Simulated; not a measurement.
## P_Si (−1) in a 126-atom cell of Si3N4 (P6_3/m)

How does the lattice of Si3N4 (P6_3/m) respond to P_Si at charge −1, and which states lie at the filling edge? The model is a cell of 126 host atoms with 1 Si taken out and 1 P put in.

Program: an electronic-structure code. Level of theory: plane-wave PAW DFT, PBEsol; relaxation and single points of a defect supercell at fixed charge in a uniform background. Results are calculated unless marked as measured.

**1. Set-up**

The cell holds 126 atoms: 53 Si, 72 N and 1 P. Its edges and angles: a = 13.206 Å, b = 13.206 Å, c = 8.731 Å, α = 90.0°, β = 90.0°, γ = 120.0°. It derives from Si3N4 (space group P6_3/m). Nearest the centre at fractional (0.353, 0.473, 0.583): P44 at 0.00 Å, N62 at 1.73 Å, N113 at 1.74 Å, N71 at 1.74 Å, N67 at 1.74 Å, Si86 at 2.91 Å, Si2 at 2.91 Å, Si56 at 3.00 Å. The cell carries charge −1.

Screening for the image-charge correction: ε∞ = (4.29, 4.29, 4.37), ε0 = (8.29, 8.29, 8.25), from a response run on this crystal (DFPT, PBEsol) at that run's own cell.

The cell's shortest repeat is 8.7 Å.

**2. Geometry, PBEsol**

Random displacements of about 0.05 Å break the site symmetry at the start, so that the relaxation can reach a distorted minimum if there is one. Forces are taken at one point at (¼, ¼, ¼). The cell holds 1 electron more than the neutral one, with a uniform background that keeps it neutral on the whole.

File qm1.relax/input.yaml:

```yaml
crystal:
  lattice:
    - [11.43668588, 6.60297367, 0.0]
    - [-11.43668588, 6.60297367, 0.0]
    - [0.0, 0.0, 2.91025578]
  atoms:
    - { symbol: Si, position: [0.01950046, 0.80655545, 0.75] }
    - { symbol: Si, position: [0.3528338, 0.47322211, 0.75] }
    - { symbol: Si, position: [0.68616713, 0.13988878, 0.75] }
    - { symbol: Si, position: [0.21294502, 0.01950046, 0.25] }
    - { symbol: Si, position: [0.54627835, 0.68616713, 0.25] }
    - { symbol: Si, position: [0.87961168, 0.3528338, 0.25] }
    - { symbol: Si, position: [0.13988878, 0.45372165, 0.25] }
    - { symbol: Si, position: [0.47322211, 0.12038832, 0.25] }
    - { symbol: Si, position: [0.80655545, 0.78705498, 0.25] }
    - { symbol: Si, position: [0.19344455, 0.21294502, 0.75] }
    - { symbol: Si, position: [0.52677789, 0.87961168, 0.75] }
    - { symbol: Si, position: [0.86011122, 0.54627835, 0.75] }
    - { symbol: Si, position: [0.12038832, 0.6471662, 0.75] }
    - { symbol: Si, position: [0.45372165, 0.31383287, 0.75] }
    - { symbol: Si, position: [0.78705498, 0.98049954, 0.75] }
    - { symbol: Si, position: [0.31383287, 0.86011122, 0.25] }
    - { symbol: Si, position: [0.6471662, 0.52677789, 0.25] }
    - { symbol: Si, position: [0.98049954, 0.19344455, 0.25] }
    - { symbol: "N", position: [0.0, 0.66666667, 0.75] }
    - { symbol: "N", position: [0.33333333, 0.33333333, 0.75] }
    - { symbol: "N", position: [0.66666667, 0.0, 0.75] }
    - { symbol: "N", position: [0.0, 0.33333333, 0.25] }
    - { symbol: "N", position: [0.33333333, 0.0, 0.25] }
    - { symbol: "N", position: [0.66666667, 0.66666667, 0.25] }
    - { symbol: "N", position: [0.21345843, 0.45653274, 0.75] }
    - { symbol: "N", position: [0.54679176, 0.12319941, 0.75] }
    - { symbol: "N", position: [0.8801251, 0.78986608, 0.75] }
    - { symbol: "N", position: [0.09025902, 0.8801251, 0.25] }
    - { symbol: "N", position: [0.42359235, 0.54679176, 0.25] }
    - { symbol: "N", position: [0.75692569, 0.21345843, 0.25] }
    - { symbol: "N", position: [0.12319941, 0.57640765, 0.25] }
    - { symbol: "N", position: [0.45653274, 0.24307431, 0.25] }
    - { symbol: "N", position: [0.78986608, 0.90974098, 0.25] }
    - { symbol: "N", position: [0.21013392, 0.09025902, 0.75] }
    - { symbol: "N", position: [0.54346726, 0.75692569, 0.75] }
    - { symbol: "N", position: [0.87680059, 0.42359235, 0.75] }
    - { symbol: "N", position: [0.1198749, 0.21013392, 0.25] }
    - { symbol: "N", position: [0.45320824, 0.87680059, 0.25] }
    - { symbol: "N", position: [0.78654157, 0.54346726, 0.25] }
    - { symbol: "N", position: [0.24307431, 0.78654157, 0.75] }
    - { symbol: "N", position: [0.57640765, 0.45320824, 0.75] }
    - { symbol: "N", position: [0.90974098, 0.1198749, 0.75] }
  supercell: [1, 1, 3]
  defects: [{ substitution: { at: 43, symbol: P } }]
total_charge: -1
basis:
  ecutwfc: 420
  xc_grid: 2
hamiltonian:
  xc: pbesol
  pseudopotentials: { kind: paw, paw: { folder: soft_1 }, xc_functional: pbe }
kpoints:
  mp_grid: { grid: [1, 1, 1], shift: [0.25, 0.25, 0.25] }
scf:
  occupations: { method: fixed }
  max_iter: 80
output:
  forces: true
  charged_corrections: { epsilon: [4.29, 4.29, 4.37], static_epsilon: [8.29, 8.29, 8.25] }
relax:
  f_tol: 0.02
  max_steps: 80
  random_displacement: { amplitude: 0.05, seed: 7674 }
checkpoint:
  write: "../qm1.relax.run"
  compress: false
  write_wavefunctions: true
  write_every: 100000
```

The run is started by

```
$ dft run input.yaml --threads 8 --pin off --max-ram 22609MiB --backend cpu --events-out ev --progress --plain --runs-dir out
```

Numbers of over 12 decimals in the logs are rounded to 6 here.

The program printed:

```text
[... repeated set-up lines and file paths are left out, and long positions are rounded to six places ...]
Engine: dft, aarch64-unknown-linux-gnu
Pseudopotentials: kind: paw
Pseudopotential: Si, paw, valence charge 4, recommended cutoff 420 eV (normal), soft_1/Si.paw
Pseudopotential: N, paw, valence charge 5, recommended cutoff 420 eV (normal), soft_1/N.paw
Pseudopotential: P, paw, valence charge 5, recommended cutoff 420 eV (normal), soft_1/P.paw
Functional definition: PBEsol
  exchange = pbesol_x
  correlation = pbesol_c
Crystal: 126 atoms, lattice volume = 1318.628 Å³
Basis set: ecut = 420 eV, 25805 PW (Γ), exchange–correlation on 180×180×120 points (8 copies of the dense FFT grid, shifted against one another)
Bands: 415, of which v1, the nominal top of the filled ones, is band 289 counted from 1 (288 counted from 0)
Symmetry: 1 space group operations
k-points: 1
Non-local potential: Si, projectors of the file, l = 0: 2, l = 1: 2, l = 2: 1
Non-local potential: N, projectors of the file, l = 0: 2, l = 1: 2, l = 2: 1
Non-local potential: P, projectors of the file, l = 0: 2, l = 1: 2, l = 2: 1
PAW form: soft (Blöchl's): semilocal exchange-correlation on the pseudo side does not see the compensation charge
PAW frozen core: Si, regenerated for the run's functional, and the local potential with it (the file was generated under x = pbe(κ = 0.804, μ = 0.219515), c = pbe(β = 0.066725))
PAW frozen core: N, regenerated for the run's functional, and the local potential with it (the file was generated under x = pbe(κ = 0.804, μ = 0.219515), c = pbe(β = 0.066725))
PAW frozen core: P, regenerated for the run's functional, and the local potential with it (the file was generated under x = pbe(κ = 0.804, μ = 0.219515), c = pbe(β = 0.066725))
PAW one-centre angular grid: Si, 110 points (default); XC on 64 Gauss nodes
PAW one-centre angular grid: N, 110 points (default); XC on 64 Gauss nodes
PAW one-centre angular grid: P, 110 points (default); XC on 64 Gauss nodes
Initial density: superposition of atomic densities (chi_scale 0.1, normalization cell, long waves kept (reshape's long-wave potential 0.06 eV rms))
Initial wavefunctions: pseudopotential atomic-orbital guess
Functional: x = pbesol(κ = 0.804, μ = 0.123457), c = pbesol(β = 0.046)
SCF iter   1: F=—  HF=-61154.118446 eV  |F-HF|=—  |Δ(HF+E_count)|=         —  Δρ=1.46e-1  dr2=2.94e2  ethr=3.10e-3  ⟨swp⟩=7.0  Hψ=1660  notcnv=0  defer=120
preconditioner: auto → Resta (q_TF=auto, 2.378 Å⁻¹)  ε∞=3.6  [insulator: Δε(μ)=0.250 eV  Ē_g=15.333 eV  n_scr=282 (ndim 8)  ℏωp=24.6 eV  f_vac=0.010  ε∞_Penn≈3.6]
SCF iter   2: F=—  HF=-61065.013793 eV  |F-HF|=—  |Δ(HF+E_count)|=    8.91e1  Δρ=4.80e-2  dr2=1.73e1  ethr=3.10e-3  ⟨swp⟩=4.0  Hψ=944  notcnv=0  defer=123
SCF iter   3: F=—  HF=-61061.763305 eV  |F-HF|=—  |Δ(HF+E_count)|=    3.25e0  Δρ=2.34e-2  dr2=4.05e0  ethr=3.00e-3  ⟨swp⟩=3.0  Hψ=429  notcnv=0  defer=123
SCF iter   4: F=—  HF=-61061.318519 eV  |F-HF|=—  |Δ(HF+E_count)|=   4.45e-1  Δρ=6.14e-3  dr2=1.83e0  ethr=7.00e-4  ⟨swp⟩=6.0  Hψ=658  notcnv=0  defer=124
SCF iter   5: F=—  HF=-61061.150669 eV  |F-HF|=—  |Δ(HF+E_count)|=   1.68e-1  Δρ=2.00e-3  dr2=8.27e-2  ethr=3.17e-4  ⟨swp⟩=4.0  Hψ=432  notcnv=0  defer=124
SCF iter   6: F=—  HF=-61061.178975 eV  |F-HF|=—  |Δ(HF+E_count)|=   2.83e-2  Δρ=9.60e-4  dr2=1.45e-2  ethr=1.43e-5  ⟨swp⟩=5.0  Hψ=520  notcnv=0  defer=124
SCF iter   7: F=—  HF=-61061.182512 eV  |F-HF|=—  |Δ(HF+E_count)|=   3.54e-3  Δρ=3.01e-4  dr2=1.70e-3  ethr=2.52e-6  ⟨swp⟩=3.0  Hψ=544  notcnv=0  defer=124
SCF iter   8: F=—  HF=-61061.183104 eV  |F-HF|=—  |Δ(HF+E_count)|=   5.92e-4  Δρ=1.16e-4  dr2=3.28e-4  ethr=2.94e-7  ⟨swp⟩=2.0  Hψ=609  notcnv=0  defer=124
SCF iter   9: F=—  HF=-61061.183523 eV  |F-HF|=—  |Δ(HF+E_count)|=   4.19e-4  Δρ=5.30e-5  dr2=5.87e-5  ethr=5.67e-8  ⟨swp⟩=3.0  Hψ=585  notcnv=0  defer=124
SCF iter  10: F=—  HF=-61061.183551 eV  |F-HF|=—  |Δ(HF+E_count)|=   2.74e-5  Δρ=2.20e-5  dr2=1.00e-5  ethr=1.73e-9  ⟨swp⟩=4.0  Hψ=1512  notcnv=0
SCF iter  11: F=-61061.183551 eV  HF=-61061.183554 eV  |F-HF|=2.05e-6  |Δ(HF+E_count)|=   2.77e-6  Δρ=1.38e-5  dr2=3.10e-6  ethr=1.73e-9  ⟨swp⟩=6.0  Hψ=1216  notcnv=0
SCF 1 converged in 11 iterations: F = -61061.183551 eV  dr2 = 3.10e-6
  greatest PAW one-centre occupation: 0.810 electrons in one spin orbital (limit 2), on the P atom at site 43 (counted from 0), in its partial waves of l = 0
relax step   1: F+E_penalty+E_count = -61061.18355150 eV  Δ(F+E_penalty+E_count) = +0.000e0 eV  max|allowed force component| = 2.987e0 eV/Å  Δτ_max = 0.0000 Å  (11 SCF iters, dr2 threshold 1.00e-5 eV, accepted)
[... the SCF cycles and remarks between the steps are left out from here to the last step ...]
relax step   2: F+E_penalty+E_count = -61064.07879107 eV  Δ(F+E_penalty+E_count) = -2.895e0 eV  max|allowed force component| = 1.907e0 eV/Å  Δτ_max = 0.0477 Å  (6 SCF iters, dr2 threshold 1.00e-4 eV, accepted)
relax step   3: F+E_penalty+E_count = -61066.34396247 eV  Δ(F+E_penalty+E_count) = -2.265e0 eV  max|allowed force component| = 1.180e0 eV/Å  Δτ_max = 0.2000 Å  (7 SCF iters, dr2 threshold 1.00e-4 eV, accepted)
relax step   4: F+E_penalty+E_count = -61066.65763228 eV  Δ(F+E_penalty+E_count) = -3.137e-1 eV  max|allowed force component| = 8.842e-1 eV/Å  Δτ_max = 0.2000 Å  (6 SCF iters, dr2 threshold 1.00e-4 eV, accepted)
relax step   5: F+E_penalty+E_count = -61066.75378282 eV  Δ(F+E_penalty+E_count) = -9.615e-2 eV  max|allowed force component| = 9.185e-1 eV/Å  Δτ_max = 0.0672 Å  (5 SCF iters, dr2 threshold 1.00e-4 eV, accepted)
relax step   6: F+E_penalty+E_count = -61066.87825537 eV  Δ(F+E_penalty+E_count) = -1.245e-1 eV  max|allowed force component| = 7.871e-1 eV/Å  Δτ_max = 0.1461 Å  (6 SCF iters, dr2 threshold 1.00e-4 eV, accepted)
relax step   7: F+E_penalty+E_count = -61066.99154174 eV  Δ(F+E_penalty+E_count) = -1.133e-1 eV  max|allowed force component| = 5.550e-1 eV/Å  Δτ_max = 0.0648 Å  (5 SCF iters, dr2 threshold 1.00e-4 eV, accepted)
relax step   8: F+E_penalty+E_count = -61067.17694865 eV  Δ(F+E_penalty+E_count) = -1.854e-1 eV  max|allowed force component| = 1.552e0 eV/Å  Δτ_max = 0.1962 Å  (6 SCF iters, dr2 threshold 1.00e-4 eV, accepted)
relax step   9: F+E_penalty+E_count = -61067.28466200 eV  Δ(F+E_penalty+E_count) = -1.077e-1 eV  max|allowed force component| = 4.942e-1 eV/Å  Δτ_max = 0.0438 Å  (5 SCF iters, dr2 threshold 1.00e-4 eV, accepted)
relax step  10: F+E_penalty+E_count = -61067.45210776 eV  Δ(F+E_penalty+E_count) = -1.674e-1 eV  max|allowed force component| = 1.220e0 eV/Å  Δτ_max = 0.2000 Å  (6 SCF iters, dr2 threshold 2.48e-5 eV, accepted)
relax step  11: F+E_penalty+E_count = -61067.51872291 eV  Δ(F+E_penalty+E_count) = -6.662e-2 eV  max|allowed force component| = 4.154e-1 eV/Å  Δτ_max = 0.0509 Å  (5 SCF iters, dr2 threshold 1.00e-4 eV, accepted)
relax step  12: F+E_penalty+E_count = -61067.46455595 eV  Δ(F+E_penalty+E_count) = +5.417e-2 eV  max|allowed force component| = 9.511e-1 eV/Å  Δτ_max = 0.2000 Å  (6 SCF iters, dr2 threshold 2.00e-5 eV, rejected (line search))
relax step  13: F+E_penalty+E_count = -61067.56413544 eV  Δ(F+E_penalty+E_count) = -4.541e-2 eV  max|allowed force component| = 2.682e-1 eV/Å  Δτ_max = 0.0655 Å  (8 SCF iters, accepted)
relax step  14: F+E_penalty+E_count = -61067.56400689 eV  Δ(F+E_penalty+E_count) = +1.286e-4 eV  max|allowed force component| = 3.274e-1 eV/Å  Δτ_max = 0.0239 Å  (5 SCF iters, dr2 threshold 8.34e-6 eV, rejected (line search))
relax step  15: F+E_penalty+E_count = -61067.56762287 eV  Δ(F+E_penalty+E_count) = -3.487e-3 eV  max|allowed force component| = 2.162e-1 eV/Å  Δτ_max = 0.0117 Å  (7 SCF iters, accepted)
relax step  16: F+E_penalty+E_count = -61067.57042512 eV  Δ(F+E_penalty+E_count) = -2.802e-3 eV  max|allowed force component| = 5.982e-2 eV/Å  Δτ_max = 0.0234 Å  (4 SCF iters, dr2 threshold 1.95e-5 eV, accepted)
relax step  17: F+E_penalty+E_count = -61067.57065403 eV  Δ(F+E_penalty+E_count) = -2.289e-4 eV  max|allowed force component| = 6.013e-2 eV/Å  Δτ_max = 0.0092 Å  (6 SCF iters, accepted)
SCF iter   1: F=—  HF=-61067.572013 eV  |F-HF|=—  |Δ(HF+E_count)|=         —  Δρ=2.52e-4  dr2=7.03e-4  ethr=1.18e-6  ⟨swp⟩=5.0  Hψ=797  notcnv=0  defer=124
SCF iter   2: F=—  HF=-61067.571834 eV  |F-HF|=—  |Δ(HF+E_count)|=   1.79e-4  Δρ=1.28e-4  dr2=1.66e-4  ethr=1.22e-7  ⟨swp⟩=2.0  Hψ=640  notcnv=0  defer=124
SCF iter   3: F=—  HF=-61067.571753 eV  |F-HF|=—  |Δ(HF+E_count)|=   8.11e-5  Δρ=3.45e-5  dr2=1.28e-5  ethr=2.86e-8  ⟨swp⟩=2.0  Hψ=579  notcnv=0  defer=124
SCF iter   4: F=—  HF=-61067.571168 eV  |F-HF|=—  |Δ(HF+E_count)|=   5.86e-4  Δρ=8.84e-6  dr2=8.56e-7  ethr=2.21e-9  ⟨swp⟩=3.0  Hψ=583  notcnv=0  defer=124
SCF iter   5: F=—  HF=-61067.571168 eV  |F-HF|=—  |Δ(HF+E_count)|=   3.71e-8  Δρ=2.68e-6  dr2=1.05e-7  ethr=1.73e-11  ⟨swp⟩=6.0  Hψ=1288  notcnv=0
SCF iter   6: F=-61067.571168 eV  HF=-61067.571168 eV  |F-HF|=5.82e-10  |Δ(HF+E_count)|=   2.71e-9  Δρ=1.07e-6  dr2=1.51e-8  ethr=1.73e-11  ⟨swp⟩=5.0  Hψ=1216  notcnv=0
SCF 18 converged in 6 iterations: F = -61067.571168 eV  dr2 = 1.51e-8
relax step  18: F+E_penalty+E_count = -61067.57116766 eV  Δ(F+E_penalty+E_count) = -5.136e-4 eV  max|allowed force component| = 1.266e-2 eV/Å  Δτ_max = 0.0058 Å  (6 SCF iters, accepted)
NSCF: frozen V_eff on 1 k-points
the band table was solved once a step of the walk had ended and its energy, with any forces and stress, was formed, with the checks that follow a solve (2100 applications of the Hamiltonian). They found nothing against the state; [...]
SCF converged after 6 iterations
Free energy (F): -61067.571168 eV
Harris-Foulkes:  -61067.571168 eV  (|F-HF|=5.82e-10)
Internal energy: -61067.571168 eV  (E = F + TS)
E sigma→0 (E₀):  -61067.571168 eV
Fermi energy:    9.576080 eV
--- Per-component energies (eV) ---
  E_band       = 503.273629
  E_kinetic    = 11995.028284
  E_local      = -18329.153269  (includes V_loc(G=0)·N_el)
  E_nonlocal   = 3685.559187
  E_hartree    = 6457.197591
  E_xc         = -7400.624839
  E_vxc        = -8158.429042  (∫ρ·V_xc dr)
  E_paw        = -35840.513645  (= ΣΔE_a)
  E_vpaw       = -1604.192165  (= ΣTr[D̂ρ^β])
  E_aug_tail   = 0.064607  (compensation charges beyond the density's cutoff)
  E_ewald      = -21638.871011
  E_core_change = 3.741928  (= ΣΔE_core)
  E_smearing   = -0.000000  (= −TS)
  E_closure    = -0.000000  (closes the sum)
  E_deformation_potential = -16.271939  (in the stress; not in F)
  Σ components = -61067.571168   (vs F -61067.571168, Δ=0.00e0)
--- Forces (eV/Å), atoms counted from 1 ---
  atom   1  Si     0.00030989    -0.00013388    -0.00017315
  atom   2  Si    -0.00367726     0.00052930     0.00860281
  [... 41 atoms left out ...]
  atom  44  P      0.00418148     0.00131476    -0.00353203
  [... 7 atoms left out ...]
  atom  52  Si    -0.00390999    -0.00768982    -0.00196591
  [... 3 atoms left out ...]
  atom  56  Si     0.00566912     0.00330755    -0.00244470
  [... 5 atoms left out ...]
  atom  62  N     -0.00523394     0.00577335    -0.00098850
  [... 4 atoms left out ...]
  atom  67  N      0.00861491     0.00297797    -0.01266048
  [... 3 atoms left out ...]
  atom  71  N     -0.00023526    -0.00882290    -0.00024045
  [... 14 atoms left out ...]
  atom  86  Si    -0.00209194     0.00027449     0.00210726
  [... 2 atoms left out ...]
  atom  89  Si    -0.00058497    -0.00033222    -0.00122500
  [... 23 atoms left out ...]
  atom 113  N     -0.00069734     0.00602058    -0.00566136
  [... 13 atoms left out ...]
  max |Σ_I F_I| component: 6.53e-5 eV/Å
--- Charged-cell corrections in eV (Makov–Payne, q = -1.000 e, ε = [8.290, 8.290, 8.250]) ---
  F (periodic)     = -61067.571168  (uncorrected; the corrections below are reported, never added to it)
  E_corr1          = +0.218289  (monopole, q²α_M/2ε̄L, of the cell on which ε is isotropic)
  F Makov-Payne    = -61067.352878  (F + E_corr1; no measured alignment; for a localised charge, not one spread in a band: unchecked)
  no potential alignment in this run, which stands beside a crystal: run the host's input off dft write-host-input, and read the two finished runs by dft place-levels (neither reads a slab, a wire or a sheet, whose cell leaves a vacuum)
--- Band table (eV) ---
  k-point 0: bands = ["-9.9017", "-9.7430", "-9.6605", "-9.2871", [... 407 left out ...] "17.1128", "17.1272", "17.1589", "17.1666"]
--- Relaxed structure (18 steps of the walk, 16 accepted, 0 SCFs on fresh bases) ---
  F+E_penalty+E_count = -61067.57116766 eV   max|allowed force component| = 1.266e-2 eV/Å
  atoms:
    - { symbol: Si, position: [0.022088, 0.806726, 0.250893] }
    - { symbol: Si, position: [0.365422, 0.476579, 0.252898] }
    [... 41 atoms left out ...]
    - { symbol: P, position: [0.340507, 0.471509, 0.577408] }
    [... 7 atoms left out ...]
    - { symbol: Si, position: [0.190101, 0.211723, 0.587284] }
    [... 3 atoms left out ...]
    - { symbol: Si, position: [0.451381, 0.316325, 0.582579] }
    [... 5 atoms left out ...]
    - { symbol: N, position: [0.328492, 0.333790, 0.592970] }
    [... 4 atoms left out ...]
    - { symbol: N, position: [0.200287, 0.443760, 0.597810] }
    [... 3 atoms left out ...]
    - { symbol: N, position: [0.489699, 0.552510, 0.358024] }
    [... 14 atoms left out ...]
    - { symbol: Si, position: [0.348024, 0.470850, 0.914072] }
    [... 2 atoms left out ...]
    - { symbol: Si, position: [0.541074, 0.681664, 0.742618] }
    [... 23 atoms left out ...]
    - { symbol: N, position: [0.414010, 0.542188, 0.744438] }
    [... 13 atoms left out ...]
```

The job ended after 4.4 min (8 threads of Arm Neoverse V2, shared host; peak memory 3.1 GiB; 33 min of CPU time).

Step by step:

| step | energy less that of the first step (eV) | largest force component (eV/Å) |
| --- | --- | --- |
| 1 | 0.0000 | 2.9865 |
| 2 | -2.8952 | 1.9069 |
| 3 | -5.1604 | 1.1802 |
| 4 | -5.4741 | 0.8842 |
| 5 | -5.5702 | 0.9185 |
| 6 | -5.6947 | 0.7871 |
| 7 | -5.8080 | 0.5550 |
| 8 | -5.9934 | 1.5518 |
| 9 | -6.1011 | 0.4942 |
| 10 | -6.2686 | 1.2200 |
| 11 | -6.3352 | 0.4154 |
| 12 | -6.2810 | 0.9511 |
| 13 | -6.3806 | 0.2682 |
| 14 | -6.3805 | 0.3274 |
| 15 | -6.3841 | 0.2162 |
| 16 | -6.3869 | 0.0598 |
| 17 | -6.3871 | 0.0601 |
| 18 | -6.3876 | 0.0127 |

Relaxation steps 12, 14 were tried and not accepted.

The atoms that moved most (Å, from the sites as typed, ahead of the random displacement, the mean shift of all atoms taken out):

| atom | dx | dy | dz | length |
| --- | --- | --- | --- | --- |
| N71 | 0.696 | 0.473 | -0.512 | 0.985 |
| Si59 | -0.299 | -0.096 | -0.095 | 0.328 |
| N66 | 0.027 | 0.226 | 0.066 | 0.237 |
| N41 | 0.215 | -0.016 | -0.087 | 0.233 |
| Si47 | 0.087 | 0.159 | -0.115 | 0.214 |
| N67 | 0.000 | -0.173 | 0.126 | 0.214 |
| Si51 | 0.031 | 0.158 | 0.025 | 0.163 |
| P44 | -0.116 | -0.094 | -0.052 | 0.159 |

The largest force component ends at 0.0127 eV/Å, within the tolerance of 0.02 eV/Å. The energy fell by 6.39 eV, counted from the randomly displaced start.

Neighbours of P44 at the end:

| atom | distance (Å) |
| --- | --- |
| N67 | 1.708 |
| N113 | 1.742 |
| N62 | 1.750 |
| N71 | 2.567 |
| Si2 | 2.849 |
| Si49 | 2.868 |
| Si86 | 2.941 |
| Si52 | 2.985 |

Among the bonds that opened: N71–P44 1.74 to 2.57 Å.

(Part 1 of 2 ends here.)

[Logs are printed without paths, hosts, clocks, repeated set-up lines and the standing remarks that a program may print on its own settings, such as how far it seeks lower states.]

[Hosts, paths, dates, database ids (printed as entryN), source tags and the programs' standing remarks are cut or masked in the printed files.]

[A defect's name tells the site on which it was built; relaxed atoms can leave that site.]

[For some hosts the program warned that the k-mesh of the response run may be too coarse for force constants and the static dielectric constant; such warnings are not shown here.]
